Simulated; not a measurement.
# AgBr (Bromargyrite): the PBE gap against the wavefunction cutoff

Wanted: the cheapest wavefunction cutoff that holds the PBE gap of AgBr (Bromargyrite).

Calculated with an electronic-structure code; DFT, PBE, plane waves, PAW; PAW set soft_1.

### Step 1. Starting point

Symmetry: Fm-3m, No. 225, cubic system. The conventional cell has a = 5.774 Å, b = 5.774 Å, c = 5.774 Å, α = 90.00°, β = 90.00°, γ = 90.00°. Nearest to Ag lie 6 Br at 2.89 Å. Br has 6 Ag at 2.89 Å nearest. Farther neighbours and most contacts between anions are not listed.

The cell and positions come from the Crystallography Open Database and are kept as given unless a step says otherwise.

### Step 2. Wavefunction cutoff: 190 eV

input.yaml reads:

```yaml
crystal:
  lattice:
    - [0.0, 2.88725, 2.88725]
    - [2.88725, 0.0, 2.88725]
    - [2.88725, 2.88725, 0.0]
  atoms:
    - { symbol: Ag, position: [0.0, 0.0, 0.0] }
    - { symbol: Br, position: [0.5, 0.5, 0.5] }
kpoints:
  mp_grid: { grid: [8, 8, 8] }
  band_path:
    path:
      - [0.0, 0.0, 0.0]
      - [0.5, 0.0, 0.5]
      - [0.625, 0.25, 0.625]
      - [0.375, 0.375, 0.75]
      - [0.5, 0.5, 0.5]
      - [0.5, 0.25, 0.75]
    npoints: 1
hamiltonian:
  xc: pbe
  pseudopotentials: { kind: paw, paw: { folder: soft_1 } }
scf:
  occupations: { method: fermi_dirac, width: 0.02 }
  n_extra_bands: 4
  max_iter: 80
output:
  eigenvalues: true
  write_density: true
  write_potential: true
  elf: true
  volumetric_format: npy
basis:
  ecutwfc: 190.0
```

The run is started by

```sh
$ dft run input.yaml --threads 3 --pin off --max-ram 92160MiB --backend cuda --events-out ev --progress --plain --runs-dir out --devices 1 --max-vram 13GiB
```

Numbers of over 12 decimals in the logs are rounded to 6 here.

Log:

```text
Warning: basis.ecutwfc = 190 eV is below the records' recommended 420 eV, and the density's cutoff is lower with it unless basis.ecutrho_ratio is high enough to keep the records' density cutoff: compare with a run at a higher cutoff
scf.n_extra_bands = 4 over 13 filled bands (N_el = 26.0): the run solves 17 bands
GPUs: using 1 of 1 available (devices: 1).
Engine: dft, x86_64-unknown-linux-gnu
Pseudopotentials: kind: paw
Pseudopotential: Ag, paw, valence charge 19, recommended cutoff 420 eV (normal), soft_1/Ag.paw
Pseudopotential: Br, paw, valence charge 7, recommended cutoff 420 eV (normal), soft_1/Br.paw
Functional definition: PBE
  parameter kappa = 0.804
  parameter beta = 0.066725
  exchange = pbe_x(kappa = kappa, mu = beta*pi^2/3)
  correlation = pbe_c(beta = beta)
device memory: the entry about to start is reckoned to put 0.6 GiB on a device that reports 53.0 GiB free (of which the cap on the GPU budget leaves the run 13.0 GiB)
GPU FFT provider: cuFFT
GPU libraries: cuBLAS 13.8.2, cuFFT 12.4.0, cuSOLVER 12.3.4
Crystal: 2 atoms, lattice volume = 48.137 Å³
Basis set: ecut = 190 eV, 283 PW (Γ)
Bands: 17, of which v1, the nominal top of the filled ones, is band 13 counted from 1 (12 counted from 0)
Symmetry: 48 space group operations
Space group: Fm-3m (ITA 225), of the structure as read, at distance tolerance 3.6e-5 Å
k-points: 29 of 512
Non-local potential: Ag, projectors of the file, l = 0: 3, l = 1: 2, l = 2: 2, l = 3: 1
Non-local potential: Br, projectors of the file, l = 0: 2, l = 1: 2, l = 2: 2
PAW form: soft (Blöchl's): semilocal exchange-correlation on the pseudo side does not see the compensation charge
PAW one-centre angular grid: Ag, 590 points (default); XC on 64 Gauss nodes
PAW one-centre angular grid: Br, 110 points (default); XC on 64 Gauss nodes
Initial density: superposition of atomic densities (chi_scale 0.1, normalization cell, long waves kept (reshape's long-wave potential 0.00 eV rms))
Initial wavefunctions: pseudopotential atomic-orbital guess
GPU buffer pool allocated for 8000 grid points (all kernels)
GPU transforms: local potential and band sums: pruned to the plane-wave sphere, on 18×20×20
Functional: x = pbe(κ = 0.804, μ = 0.219515), c = pbe(β = 0.066725)
SCF iter   1: F=—  HF=-10362.974546 eV  |F-HF|=—  |Δ(HF+E_count)|=         —  Δρ=8.46e-2  dr2=1.57e0  ethr=3.10e-3  ⟨swp⟩=4.8  Hψ=2127  notcnv=0
preconditioner: auto → none  [insulator: Δε(μ)=0.368 eV  Ē_g=10.618 eV  σ=0.020 eV  W_gap=1.00  n_scr=14 (ndim 8)  ℏωp=22.7 eV  f_vac=0.011  D(μ)=0.00/eV (n_scr^D=0)  ε∞_Penn≈5.6]
SCF iter   2: F=—  HF=-10362.154900 eV  |F-HF|=—  |Δ(HF+E_count)|=   8.20e-1  Δρ=2.50e-2  dr2=1.53e-1  ethr=3.10e-3  ⟨swp⟩=2.0  Hψ=1218  notcnv=0
SCF iter   3: F=—  HF=-10362.108445 eV  |F-HF|=—  |Δ(HF+E_count)|=   4.65e-2  Δρ=1.05e-2  dr2=1.88e-2  ethr=5.88e-4  ⟨swp⟩=2.6  Hψ=816  notcnv=0
SCF iter   4: F=—  HF=-10362.105258 eV  |F-HF|=—  |Δ(HF+E_count)|=   3.19e-3  Δρ=2.72e-3  dr2=4.46e-3  ethr=7.22e-5  ⟨swp⟩=2.0  Hψ=1204  notcnv=0
SCF iter   5: F=—  HF=-10362.104070 eV  |F-HF|=—  |Δ(HF+E_count)|=   1.19e-3  Δρ=5.11e-4  dr2=7.54e-5  ethr=1.71e-5  ⟨swp⟩=2.0  Hψ=797  notcnv=0
SCF iter   6: F=—  HF=-10362.104429 eV  |F-HF|=—  |Δ(HF+E_count)|=   3.59e-4  Δρ=3.83e-5  dr2=4.89e-7  ethr=2.90e-7  ⟨swp⟩=2.0  Hψ=682  notcnv=0
SCF iter   7: F=-10362.104429 eV  HF=-10362.104429 eV  |F-HF|=2.00e-9  |Δ(HF+E_count)|=   4.65e-8  Δρ=2.86e-6  dr2=2.12e-9  ethr=3.85e-10  ⟨swp⟩=3.2  Hψ=1722  notcnv=0
SCF 1 converged in 7 iterations: F = -10362.104429 eV  dr2 = 2.12e-9
[...]
device memory: the entry about to start is reckoned to put 0.6 GiB on a device that reports 49.0 GiB free (of which the cap on the GPU budget leaves the run 13.0 GiB)
NSCF: frozen V_eff on 6 k-points
SCF converged after 7 iterations
Free energy (F): -10362.104429 eV
Harris-Foulkes:  -10362.104429 eV  (|F-HF|=2.00e-9)
Internal energy: -10362.104429 eV  (E = F + TS)
E sigma→0 (E₀):  -10362.104429 eV
Fermi energy:    8.213146 eV
--- Per-component energies (eV) ---
  E_band       = -399.283450
  E_kinetic    = 633.426029
  E_local      = -3186.356051  (includes V_loc(G=0)·N_el)
  E_nonlocal   = 63.350312
  E_hartree    = 1456.479413
  E_xc         = -361.011292
  E_vxc        = -316.837420  (∫ρ·V_xc dr)
  E_paw        = -6262.796090  (= ΣΔE_a)
  E_vpaw       = -505.827729  (= ΣTr[D̂ρ^β])
  E_aug_tail   = 0.004509  (compensation charges beyond the density's cutoff)
  E_ewald      = -2705.201259
  E_smearing   = -0.000000  (= −TS)
  E_closure    = 0.000000  (closes the sum)
  Σ components = -10362.104429   (vs F -10362.104429, Δ=0.00e0)
--- Band table (eV; the first three rows and the last of 29) ---
  k-point 0: bands = [... 9 lower, 4.4774, 6.0307, 6.0307, 6.0307, 8.7098, 17.9025, 17.9025, 17.9025]
  k-point 1: bands = [... 9 lower, 4.3105, 5.4613, 6.2952, 6.2952, 9.4900, 16.5190, 17.5219, 17.5219]
  k-point 2: bands = [... 9 lower, 4.3796, 5.0102, 6.9226, 6.9226, 10.8307, 15.0950, 16.2540, 16.2540]
  k-point 28: bands = [... 9 lower, 4.8713, 5.1253, 5.1253, 6.0838, 11.6259, 15.2534, 15.6361, 15.6361]
```

Run time: 6 s. Hardware: 1 × NVIDIA H100 80GB HBM3 (shared by 6 runs) with 3 threads of AMD EPYC 7R13 (Zen 3), shared host; peak memory 0.92 GiB.

The column dr2 measures how far the density is from self-consistency, as an energy; F and HF (Harris–Foulkes) agree once it is small.

This step gave:

| Quantity | Value |
| --- | --- |
| gap | 1.037 eV |
| valence top at | L |
| conduction bottom at | Γ |
| least direct gap | 2.679 eV |

The gap is indirect, with the least direct gap 1.64 eV higher.

### Step 3. Wavefunction cutoff: 290 eV

input.yaml, as its differences from that of step 2:

```diff
@@ -23,3 +23,3 @@
 scf:
-  occupations: { method: fermi_dirac, width: 0.02 }
+  occupations: { method: fixed }
   n_extra_bands: 4
@@ -33,2 +33,2 @@
 basis:
-  ecutwfc: 190.0
+  ecutwfc: 290.0
```

Log:

```text
[...]
GPUs: using 1 of 1 available (devices: 1).
[...]
GPU FFT provider: cuFFT
GPU libraries: cuBLAS 13.8.2, cuFFT 12.4.0, cuSOLVER 12.3.4
Crystal: 2 atoms, lattice volume = 48.137 Å³
Basis set: ecut = 290 eV, 537 PW (Γ)
Bands: 17, of which v1, the nominal top of the filled ones, is band 13 counted from 1 (12 counted from 0)
[... 1 set-up line as in the run before ...]
[...]
k-points: 29 of 512
[...]
Fermi energy:    7.865606 eV
[...]
--- Band table (eV; the first three rows and the last of 29) ---
  k-point 0: bands = [... 9 lower, 5.1309, 6.0118, 6.0118, 6.0118, 8.5741, 17.8125, 17.8125, 17.8125]
  k-point 1: bands = [... 9 lower, 5.1724, 5.6540, 6.4565, 6.4565, 9.4076, 16.4786, 17.4365, 17.4365]
  k-point 2: bands = [... 9 lower, 5.2735, 5.6097, 7.1258, 7.1258, 10.7513, 15.0453, 16.1285, 16.1285]
  k-point 28: bands = [... 9 lower, 5.5362, 5.6318, 5.6318, 6.3855, 11.6528, 15.0306, 15.5583, 15.5583]
[key lines of the parts left out:]
SCF converged after 8 iterations
Free energy (F): -10374.261803 eV
```

The job ended after 7 s (1 × NVIDIA H100 80GB HBM3 (shared by 6 runs) with 3 threads; peak memory 0.88 GiB; 5.7 s of CPU time).

Numbers from this step:

```
gap                  : 0.7085 eV
valence top at       : L
conduction bottom at : k = Γ
least direct gap     : 2.562 eV
```

The gap is 0.709 eV, −0.328 eV from the run before at this level.

### Step 4. Wavefunction cutoff: 420 eV (the default)

input.yaml, the sections that differ from step 3:

```yaml
kpoints:
  mp_grid: { grid: [8, 8, 8] }
  band_path:
    path:
      - [[0.0, 0.0, 0.0], [0.5, 0.0, 0.5], [0.625, 0.25, 0.625]]
      - [[0.375, 0.375, 0.75], [0.0, 0.0, 0.0], [0.5, 0.5, 0.5], [0.5, 0.25, 0.75], [0.5, 0.0, 0.5]]
    npoints: 10
scf:
  occupations: { method: fermi_dirac, width: 0.02 }
  n_extra_bands: 4
# crystal, hamiltonian, output: as in step 3
# basis: removed
```

Log:

```text
[...]
GPUs: using 1 of 1 available (devices: 1).
[...]
GPU FFT provider: cuFFT
GPU libraries: cuBLAS 13.8.2, cuFFT 12.4.0, cuSOLVER 12.3.4
Crystal: 2 atoms, lattice volume = 48.137 Å³
Basis set: ecut = 420 eV, 941 PW (Γ)
Bands: 17, of which v1, the nominal top of the filled ones, is band 13 counted from 1 (12 counted from 0)
[... 1 set-up line as in the run before ...]
[...]
k-points: 29 of 512
[...]
Fermi energy:    8.244920 eV
[...]
--- Band table (eV; the first three rows and the last of 29) ---
  k-point 0: bands = [... 9 lower, 5.1616, 6.0139, 6.0139, 6.0139, 8.5596, 17.8111, 17.8111, 17.8111]
  k-point 1: bands = [... 9 lower, 5.2027, 5.6671, 6.4666, 6.4666, 9.3946, 16.4765, 17.4326, 17.4326]
  k-point 2: bands = [... 9 lower, 5.3045, 5.6317, 7.1408, 7.1408, 10.7420, 15.0425, 16.1251, 16.1251]
  k-point 28: bands = [... 9 lower, 5.5603, 5.6545, 5.6545, 6.4023, 11.6448, 15.0243, 15.5567, 15.5567]
[key lines of the parts left out:]
SCF converged after 8 iterations
Free energy (F): -10374.433266 eV
```

Run time: 4.2 s. Hardware: 1 × NVIDIA H100 80GB HBM3 (shared by 6 runs) with 3 threads; peak memory 0.9 GiB; 4.1 s of CPU time.

This step gave:

| Quantity | Value |
| --- | --- |
| gap | 0.6758 eV |
| valence top at | L |
| conduction bottom at | Γ |
| least direct gap | 2.546 eV |

The gap is 0.676 eV, −0.033 eV from the run before at this level.

### Step 5. Wavefunction cutoff: 630 eV

input.yaml, the sections that differ from step 4:

```yaml
kpoints:
  mp_grid: { grid: [8, 8, 8] }
  band_path:
    path:
      - [0.0, 0.0, 0.0]
      - [0.5, 0.0, 0.5]
      - [0.625, 0.25, 0.625]
      - [0.375, 0.375, 0.75]
      - [0.5, 0.5, 0.5]
      - [0.5, 0.25, 0.75]
    npoints: 1
scf:
  occupations: { method: fixed }
  n_extra_bands: 4
  max_iter: 80
output:
  eigenvalues: true
basis:
  ecutwfc: 630.0
# crystal, hamiltonian: as in step 4
```

Log:

```text
[...]
GPUs: using 1 of 1 available (devices: 1).
[...]
GPU FFT provider: cuFFT
GPU libraries: cuBLAS 13.8.2, cuFFT 12.4.0, cuSOLVER 12.3.4
Crystal: 2 atoms, lattice volume = 48.137 Å³
Basis set: ecut = 630 eV, 1759 PW (Γ)
Bands: 17, of which v1, the nominal top of the filled ones, is band 13 counted from 1 (12 counted from 0)
[... 1 set-up line as in the run before ...]
[...]
k-points: 29 of 512
[...]
Fermi energy:    7.882417 eV
[...]
--- Band table (eV; the first three rows and the last of 29) ---
  k-point 0: bands = [... 9 lower, 5.1598, 6.0134, 6.0134, 6.0134, 8.5596, 17.8103, 17.8103, 17.8103]
  k-point 1: bands = [... 9 lower, 5.2009, 5.6661, 6.4657, 6.4657, 9.3946, 16.4759, 17.4319, 17.4319]
  k-point 2: bands = [... 9 lower, 5.3026, 5.6301, 7.1396, 7.1396, 10.7418, 15.0420, 16.1244, 16.1244]
  k-point 28: bands = [... 9 lower, 5.5584, 5.6528, 5.6528, 6.4010, 11.6446, 15.0237, 15.5562, 15.5562]
[key lines of the parts left out:]
SCF converged after 8 iterations
Free energy (F): -10374.436472 eV
```

Run time: 3.9 s. Hardware: 1 × NVIDIA H100 80GB HBM3 (shared by 6 runs) with 3 threads; peak memory 0.88 GiB.

Numbers from this step:

| Item | Value |
| --- | --- |
| gap | 0.6772 eV |
| valence top at | L |
| conduction bottom at | Γ |
| least direct gap | 2.546 eV |

The gap is 0.677 eV, +0.001 eV from the run before at this level.

### Step 6. The series

Differences are against the last row; a negative gap means that bands overlap, and a run with a band path holds that path's time. Times are wall times on 1 × NVIDIA H100 80GB HBM3 (shared by 6 runs) with 3 threads of AMD EPYC 7R13 (Zen 3), shared host, good to a factor of about two.

```
wavefunction cutoff  gap (eV)  direct gap (eV)  gap error (eV)  energy error (meV/atom)  irreducible k   time
             190 eV     1.037            2.679          +0.359                  +6166.0             29    6 s
             290 eV     0.709            2.562          +0.031                    +87.3             29    7 s
             420 eV     0.676            2.546          −0.001                     +1.6             29  4.2 s
             630 eV     0.677            2.546          +0.000                     +0.0             29  3.9 s
```

### Step 7. Summary of results

```yaml
190_ev: 1.037 eV
290_ev: 0.709 eV
420_ev: 0.676 eV
630_ev: 0.677 eV
```

In words: The gap holds to 0.02 eV from 420 eV on. At 190 eV the gap is off by +0.359 eV and the energy by +6166 meV/atom.

[Paths, hosts, dates, memory and timing lines, banners, echoed tables and standing remarks are left out of the program output.]

[Logs are printed without paths, hosts, clocks, repeated set-up lines and the standing remarks that a program may print on its own settings, such as how far it seeks lower states.]

[Runs of the session that timed out or met a known fault of the program may be left out.]

[Cells called generated may have been cut or substituted from an entry of the Crystallography Open Database or the Materials Project.]

[Hosts, paths, dates, database ids (printed as entryN), source tags and the programs' standing remarks are cut or masked in the printed files.]
